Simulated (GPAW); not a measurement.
# How MgTe absorbs and reflects light

Wanted: where MgTe starts to absorb, how strongly, and its refractive index.

Calculated with GPAW 26.7.0; DFT, PBE, plane-wave PAW (GPAW data sets), scalar-relativistic, RPA, optical limit.

## 1. The starting structure

The structure is hexagonal, space group P6_3mc (No. 186). The conventional cell has a = 4.520 Å, b = 4.520 Å, c = 7.330 Å, α = 90.00°, β = 90.00°, γ = 120.00°. Nearest to Te lie 4 Mg at 2.74 to 2.82 Å. Mg has 4 Te at 2.74 to 2.82 Å nearest. Farther neighbours and most contacts between anions are not listed.

Coordinates:

```cif
data_structure
_symmetry_space_group_name_H-M 'P 1'
_symmetry_Int_Tables_number 1
_cell_length_a 4.5200
_cell_length_b 4.5200
_cell_length_c 7.3300
_cell_angle_alpha 90.000
_cell_angle_beta 90.000
_cell_angle_gamma 120.000
_cell_volume 129.69
loop_
_atom_site_label
_atom_site_type_symbol
_atom_site_fract_x
_atom_site_fract_y
_atom_site_fract_z
_atom_site_occupancy
Te1 Te 0.66667 0.33333 0.88500 1
Te2 Te 0.33333 0.66667 0.38500 1
Mg3 Mg 0.66667 0.33333 0.50000 1
Mg4 Mg 0.33333 0.66667 0.00000 1
```

## 2. Ground state

First the ground state: is it a metal or has it a gap?

This step: DFT, PBE, plane-wave PAW (GPAW data sets), scalar-relativistic, ground state (GPAW 26.7.0).

Input file gs.py:

```python
from ase import Atoms
from ase.dft.bandgap import bandgap
from gpaw import GPAW, PW, FermiDirac

atoms = Atoms(['Te', 'Te', 'Mg', 'Mg'],
              cell=[[4.520000000000, 0.000000000000, 0.000000000000],
                    [-2.260000000000, 3.914434825100, 0.000000000000],
                    [0.000000000000, 0.000000000000, 7.330000000000]],
              scaled_positions=[[0.666666666700, 0.333333333300, 0.885000000000],
                                [0.333333333300, 0.666666666700, 0.385000000000],
                                [0.666666666700, 0.333333333300, 0.500000000000],
                                [0.333333333300, 0.666666666700, 0.000000000000]],
              pbc=[True, True, True])
atoms.calc = GPAW(mode=PW(500), xc='PBE', kpts={'size': (6, 6, 3), 'gamma': True},
                  occupations=FermiDirac(0.05), maxiter=150, txt='gs.txt')
print('energy (eV)', atoms.get_potential_energy())
print('Fermi level (eV)', atoms.calc.get_fermi_level())
print('valence electrons', atoms.calc.get_number_of_electrons())
print('gap (eV)', bandgap(atoms.calc, output=None)[0])
print('direct gap (eV)', bandgap(atoms.calc, direct=True, output=None)[0])
atoms.calc.write('gs.gpw')
```

Command:

```bash
OMP_NUM_THREADS=1 python gs.py
```

Numbers of over 12 decimals in the logs are rounded to 6 here.

Output:

```text
__  _  _
 | _ |_)|_||  |
 |__||  | ||/\| - 26.7.0

Versions:
  Python: 3.12.14
  ASE:    3.29.0
  Numpy:  2.5.5
  Scipy:  1.18.1
  Libxc:  7.0.0

Input parameters:
  mode=PW(ecut=500.0),
  kpts=MonkhorstPack(size=(6, 6, 3), gamma=True),
  maxiter=150,
  occupations=Occupations(name='fermi-dirac', width=0.05, fixmagmom=False),
  xc=XC(name='PBE')

Diagonalizing LCAO Hamiltonian
Converting LCAO to pw mode

            Te

        Te  Mg

        Mg

Atoms  # Å, Bohr magnetons
|   | symbol |         x |        y |        z |    initial magnetic moments |
| 0 |     Te |  2.260000 | 1.304812 | 6.487050 | ( 0.0000,  0.0000,  0.0000) |
| 1 |     Te | -0.000000 | 2.609623 | 2.822050 | ( 0.0000,  0.0000,  0.0000) |
| 2 |     Mg |  2.260000 | 1.304812 | 3.665000 | ( 0.0000,  0.0000,  0.0000) |
| 3 |     Mg | -0.000000 | 2.609623 | 0.000000 | ( 0.0000,  0.0000,  0.0000) |

Unit cell  # Å
| periodic |         x |        y |        z |  lengths |     angles |
|      yes |  4.520000 | 0.000000 | 0.000000 | 4.520000 |  90.000000 |
|      yes | -2.260000 | 3.914435 | 0.000000 | 4.520000 |  90.000000 |
|      yes |  0.000000 | 0.000000 | 7.330000 | 7.330000 | 120.000000 |

Number of symmetries: 6
Symmetry operations  # r_c * U_cc + t_c -> r_c
|   | kind |            matrix            |
| 0 |  σ   |  1, 1, 0,  0,-1, 0,  0, 0, 1 |
| 1 |  E   |  1, 0, 0,  0, 1, 0,  0, 0, 1 |
| 2 |  C3  |  0, 1, 0, -1,-1, 0,  0, 0, 1 |
| 3 |  σ   |  0,-1, 0, -1, 0, 0,  0, 0, 1 |
| 4 |  σ   | -1, 0, 0,  1, 1, 0,  0, 0, 1 |
| 5 |  C3  | -1,-1, 0,  1, 0, 0,  0, 0, 1 |

BZ-sampling:
  Number of BZ points: 108
  Number of IBZ points: 17

  Monkhorst-Pack size: [6, 6, 3]
  Monkhorst-Pack shift: [0.083333, 0.083333, 0.0]

K-points  # in reciprocal-cell coordinates
|     |                                coordinates |     weight |
|   0 | (  0.00000000,   0.00000000,   0.00000000) | 0.00925926 |
|   1 | (  0.00000000,   0.00000000,   0.33333333) | 0.01851852 |
|   2 | (  0.16666667,   0.00000000,  -0.33333333) | 0.05555556 |
|   3 | (  0.16666667,   0.00000000,   0.00000000) | 0.05555556 |
|   4 | (  0.16666667,   0.00000000,   0.33333333) | 0.05555556 |
|   5 | (  0.33333333,  -0.16666667,   0.00000000) | 0.05555556 |
|   6 | (  0.33333333,  -0.16666667,   0.33333333) | 0.11111111 |
|   7 | (  0.33333333,   0.00000000,  -0.33333333) | 0.05555556 |
|   8 | (  0.33333333,   0.00000000,   0.00000000) | 0.05555556 |
|   9 | (  0.33333333,   0.00000000,   0.33333333) | 0.05555556 |
| ... |                                            |            |
|  16 | (  0.50000000,   0.50000000,   0.33333333) | 0.05555556 |

Plane wave coefficients: 3318
Cutoff: 500.0 eV

Spin-components: 1 (collinear spins)
Bands:           24
Projectors:      20
Spin-degeneracy: 2
Datatype:        complex128

Parallelization:
  kpt:    1
  domain: 1
  band:   1

Density:
  Valence electrons: 32.0
  Components: 1
  Grid points: [24 24 40]
  Charge: 0.0  # |e|

Potential:
  Grid points: [24 24 40]

species:
  Te:
    name:    Tellurium
    id:
    Z:       52.0
    valence: 6
    core:    46
    charge:  0.0  # [|e|]
    compensation charges:
      type: gauss
      rc: 0.36  # [Å]
      lmax: 2
    cutoffs:
      filter: 2.09  # [Å]
      core: 3.17  # [Å]
    projectors
    | kind |    occ | energy [eV] | rcut [Å] |
    |   5s |  2.000 |     -15.089 |    1.180 |
    |   5p |  4.000 |      -5.955 |    1.196 |
    |    s |        |      12.123 |    1.180 |
    |    p |        |      21.256 |    1.196 |
    |    d |        |       0.000 |    1.238 |

    Using partial waves for Te as LCAO basis

  Mg:
    name:    Magnesium
    id:
    Z:       12.0
    valence: 10
    core:    2
    charge:  0.0  # [|e|]
    compensation charges:
      type: gauss
      rc: 0.33  # [Å]
      lmax: 2
    cutoffs:
      filter: 1.86  # [Å]
      core: 0.54  # [Å]
    projectors
    | kind |    occ | energy [eV] | rcut [Å] |
    |   2s |  2.000 |     -79.840 |    1.090 |
    |   3s |  2.000 |      -4.705 |    1.090 |
    |   2p |  6.000 |     -46.613 |    1.085 |
    |   3p |  0.000 |      -1.330 |    1.085 |
    |    d |        |       0.000 |    1.037 |

    Using partial waves for Mg as LCAO basis

Reference energy: -380480.656645  # eV

eigensolver:
  PPCG
  Converge bands: occupied
  niter=2

density mixing:
  MSR1-Mixer
  Pratt-step length: 0.05
  Maximum mixing coefficient: 0.75
  Old densities: 10
  SVD Regularization: 0.005
  Good broyden scale: 1.0
  Trust region scale: 1.0
  Backstep threshold: 4.0
  History deletion threshold: 6.0
  Fourier metric: weight=20.0, sigma=0.015

occupation numbers:
  Fermi-Dirac:
    width: 0.0500  # eV

poisson solver:
  ecut: 4000.0  # eV

xc functional:
  name: PBE with 2 nearest neighbor stencil

convergence criteria:
- Maximum [total energy] change in last 3 cyles: 0.0005 eV / valence electron
- Maximum integral of absolute [dens]ity change: 0.0001 electrons / valence electron
- Maximum integral of absolute [eigenst]ate change: 4e-08 eV^2 / valence electron
maximum number of iterations: 150

SCF iterations
|iter     |      energy | eigst |  dens |
|iter:   1||  -13.317865 | +0.16 |       |
|iter:   2||  -13.272980 | -1.86 | -1.18 |
|iter:   3||  -13.072333 | -1.50 | -1.22 |
|iter:   4||  -13.085118 | -2.83 | -1.79 |
|iter:   5||  -13.087494c| -3.41 | -2.28 |
|iter:   6||  -13.087565c| -4.78 | -3.15 |
|iter:   7||  -13.087571c| -5.52 | -3.73 |
|iter:   8||  -13.087571c| -6.82 | -4.66c|
|iter:   9||  -13.087571c| -7.57c| -5.02c|

Converged in 9 steps
SCF loop duration: 16.693 s (1.855 s/step)
Energy contributions relative to reference atoms: (reference = -380480.656645)

Energy contributions:
  Kinetic:          27.853873
  Coulomb:         -25.280948
  Zero:              0.358371
  External:          0.000000
  Xc:              -16.018868
  Entropy:          -0.000000
  Spinorbit:         0.000000
  ----------------------------
  Free energy:     -13.087571
  Extrapolated:    -13.087571

dipole moment: (-0.000064, -0.000111, -4.149761)  # |e|*Ang

Fermi level: 3.483
Eigenvalues  # (at kpt = [0.000, 0.000, 0.000])
| band index |      eig [eV] | occ [0-2] |
|          0 |       -72.762 |     2.000 |
|        ... |               |           |
|          8 |        -7.937 |     2.000 |
|          9 |        -7.279 |     2.000 |
|         10 |        -0.913 |     2.000 |
|         11 |         1.839 |     2.000 |
|         12 |         1.839 |     2.000 |
|         13 |         2.342 |     2.000 |
|         14 |         2.342 |     2.000 |
|         15 |         2.494 |     2.000 |
|         16 |         5.067 |     0.000 |
|         17 |         5.413 |     0.000 |
|         18 |         7.711 |     0.000 |
|         19 |         7.711 |     0.000 |
|         20 |         8.129 |     0.000 |
|         21 |         8.683 |     0.000 |
|         22 |         8.683 |     0.000 |
|         23 |         9.732 |     0.000 |

Gap: 2.573 eV
Transition (v -> c):
  (s=0, k=0, n=15, [0.00, 0.00, 0.00]) -> (s=0, k=0, n=16, [0.00, 0.00, 0.00])
No difference between direct/indirect transitions

--- standard output ---
energy (eV) -13.087571
Fermi level (eV) 3.483425
valence electrons 32.0
gap (eV) 2.573084
direct gap (eV) 2.573084
```

Elapsed: 18 s, on 1 thread of Arm Neoverse V2, shared host; peak memory 0.18 GiB.

This step gave:

- energy: -13.09 eV
- Fermi energy: 3.483 eV
- gap on the k-mesh: 2.573 eV
- direct gap on the mesh: 2.573 eV
- electrons: 32

There is a gap, 2.57 eV on this mesh (points off the mesh can give less), so no carriers' term is needed.

## 3. Bands for the response

The response needs many more empty bands than the density does.

This step: DFT, PBE, plane-wave PAW (GPAW data sets), scalar-relativistic, bands at fixed density (GPAW 26.7.0).

Input file nscf.py:

```python
from ase.dft.bandgap import bandgap
from gpaw import GPAW, FermiDirac

calc = GPAW('gs.gpw').fixed_density(kpts={'size': (9, 9, 4), 'gamma': True}, nbands=80, convergence={'bands': 74},
                                    occupations=FermiDirac(0.001), txt='nscf.txt')
print('gap (eV)', bandgap(calc, output=None)[0])
print('direct gap (eV)', bandgap(calc, direct=True, output=None)[0])
print('top band over the Fermi level (eV)', min(calc.get_eigenvalues(kpt=k)[73] for k in range(len(calc.get_ibz_k_points()))) - calc.get_fermi_level())
calc.write('full.gpw', mode='all')
```

Command:

```bash
OMP_NUM_THREADS=1 python nscf.py
```

Output:

```text
Diagonalizing LCAO Hamiltonian
Converting LCAO to pw mode
convergence criteria:
- Maximum integral of absolute [eigenst]ate change: 4e-08 eV^2 / valence electron
maximum number of iterations: 150

SCF iterations
|iter     |      energy | eigst |  dens |
|iter:   1||             | +3.80 |       |
|iter:   2||             | +2.65 |       |
|iter:   3||             | +1.80 |       |
|iter:   4||             | +1.01 |       |
|iter:   5||             | +0.56 |       |
|iter:   6||             | +0.06 |       |
|iter:   7||             | -0.28 |       |
|iter:   8||             | -0.76 |       |
|iter:   9||             | -1.10 |       |
|iter:  10||             | -1.62 |       |
|iter:  11||             | -2.02 |       |
|iter:  12||             | -2.56 |       |
|iter:  13||             | -2.99 |       |
|iter:  14||             | -3.51 |       |
|iter:  15||             | -3.94 |       |
|iter:  16||             | -4.42 |       |
|iter:  17||             | -4.85 |       |
|iter:  18||             | -5.31 |       |
|iter:  19||             | -5.72 |       |
|iter:  20||             | -6.19 |       |
|iter:  21||             | -6.59 |       |
|iter:  22||             | -6.98 |       |
|iter:  23||             | -7.26 |       |
|iter:  24||             | -7.50c|       |
SCF steps: 24
  __  _  _
 | _ |_)|_||  |
 |__||  | ||/\| - 26.7.0

Versions:
  Python: 3.12.14
  ASE:    3.29.0
  Numpy:  2.5.5
  Scipy:  1.18.1
  Libxc:  7.0.0

Input parameters:
  mode=PW(ecut=500.0),
  convergence={'bands': 74},
  gpts=array([24, 24, 40]),
  kpts=MonkhorstPack(size=(9, 9, 4), gamma=True),
  maxiter=150,
  nbands=80,
  occupations=Occupations(name='fermi-dirac', width=0.001, fixmagmom=False),
  parallel={},
  xc=XC(name='PBE')

--- standard output ---
gap (eV) 2.573084
direct gap (eV) 2.573084
top band over the Fermi level (eV) 27.938151
```

Elapsed: 6.3 min, on 1 thread; peak memory 0.38 GiB.

## 4. Dielectric function, RPA

Transitions between filled and empty bands, summed over the zone, give the optical response, so mesh, band count and broadening shape it.

The induced potential is part of this response.

This step: DFT, PBE, plane-wave PAW (GPAW data sets), scalar-relativistic, RPA, optical limit (GPAW 26.7.0).

Input file df.py:

```python
from gpaw.response.df import DielectricFunction

df = DielectricFunction('full.gpw', frequencies={'type': 'nonlinear', 'domega0': 0.03, 'omega2': 8},
                        ecut=50,
                        eta=0.15,
                        nbands=74,
                        txt='df.txt')
for direction in ['x', 'z']:
    df.get_dielectric_function(xc='RPA', direction=direction, filename=f'df_{direction}.csv')
```

Command:

```bash
OMP_NUM_THREADS=1 python df.py
```

Output:

```text
Using integrator: PointIntegrator
NonLinearFrequencyDescriptor(from 0.000 to 106.549 eV, 546 points)
Nonperiodic BCs:  [False False False]
Using integrator: PointIntegrator
NonLinearFrequencyDescriptor(from 0.000 to 106.549 eV, 546 points)
Nonperiodic BCs:  [False False False]

Calculating chi0 body with:
    Ground state adapter containing:
    Number of spins: 1
    Number of kpoints: 324
    Number of irreducible kpoints: 43
    Number of completely occupied states: 16
    Number of partially occupied states: 16

    Linear response parametrization:
    q_c: [0.0, 0.0, 0.0]
    Number of frequency points: 546
    Planewave cutoff: 50.0
    Number of bands: 74
    Number of planewaves: 99
    Broadening (eta): 0.15

Integrating chi0 body.

Symmetries of q_c:
    Direct symmetries (Uq -> q): 6
    Indirect symmetries (TUq -> q): 6
In total 12 allowed symmetries.

43 groups of equivalent kpoints. 86.728395% reduction.

Integral kind: spectral function

Calculating chi0 optical extensions with:
    Ground state adapter containing:
    Number of spins: 1
    Number of kpoints: 324
    Number of irreducible kpoints: 43
    Number of completely occupied states: 16
    Number of partially occupied states: 16

    Linear response parametrization:
    Number of frequency points: 546
    Planewave cutoff: 50.0
    Number of bands: 74
    Number of planewaves: 99
    Broadening (eta): 0.15
Integrating chi0 head and wings.

Symmetries of q_c:
    Direct symmetries (Uq -> q): 6
    Indirect symmetries (TUq -> q): 6
In total 12 allowed symmetries.

43 groups of equivalent kpoints. 86.728395% reduction.

Integral kind: spectral function wings
```

Run time: 35 s. Hardware: 1 thread; peak memory 0.48 GiB.

Numbers from this step:

| Quantity | Value |
| --- | --- |
| electronic dielectric constant ε∞, mean over x, y and z (by symmetry where fewer were run) | 4.964 |
| main peak of Im epsilon, first axis | 4.518 eV |

Values under the direct gap are tails of Lorentzian lines. Table of Im ε by photon energy; read off at these points:

| photon energy (eV) | E ∥ x | E ∥ z |
| --- | --- | --- |
| 0.00 | 0 | 0 |
| 0.50 | 0.0224 | 0.0251 |
| 1.00 | 0.0484 | 0.0547 |
| 1.50 | 0.0837 | 0.0968 |
| 2.00 | 0.143 | 0.177 |
| 2.50 | 0.334 | 0.627 |
| 3.00 | 0.621 | 1.24 |
| 3.50 | 1.85 | 1.34 |
| 4.00 | 4.88 | 6.55 |
| 4.50 | 11.2 | 10.9 |
| 4.61 | 10.4 | 11.6 |
| 5.00 | 7.46 | 6.77 |
| 5.32 | 8.72 | 7.85 |
| 5.50 | 7.29 | 6.94 |
| 6.00 | 6.31 | 4.93 |
| 6.50 | 4.63 | 5.48 |
| 7.00 | 4.49 | 4.54 |
| 7.50 | 4.14 | 3.51 |
| 8.00 | 3.24 | 3.26 |
| 8.50 | 2.29 | 2.44 |
| 9.00 | 2.00 | 1.52 |
| 9.50 | 1.46 | 1.55 |
| 10.00 | 1.25 | 1.26 |
| 10.50 | 1.03 | 1.04 |
| 11.00 | 0.787 | 0.815 |
| 11.50 | 0.632 | 0.709 |
| 12.00 | 0.488 | 0.528 |
| 12.50 | 0.467 | 0.533 |
| 13.00 | 0.477 | 0.492 |
| 13.50 | 0.486 | 0.421 |

[end of part 1 of 2]

[Machine, clock and banner lines and Python warnings are left out of the logs.]

[Logs are printed without paths, hosts, clocks, repeated set-up lines and the standing remarks that a program may print on its own settings, such as how far it seeks lower states.]

[Hosts, paths, dates, database ids (printed as entryN), source tags and the programs' standing remarks are cut or masked in the printed files.]
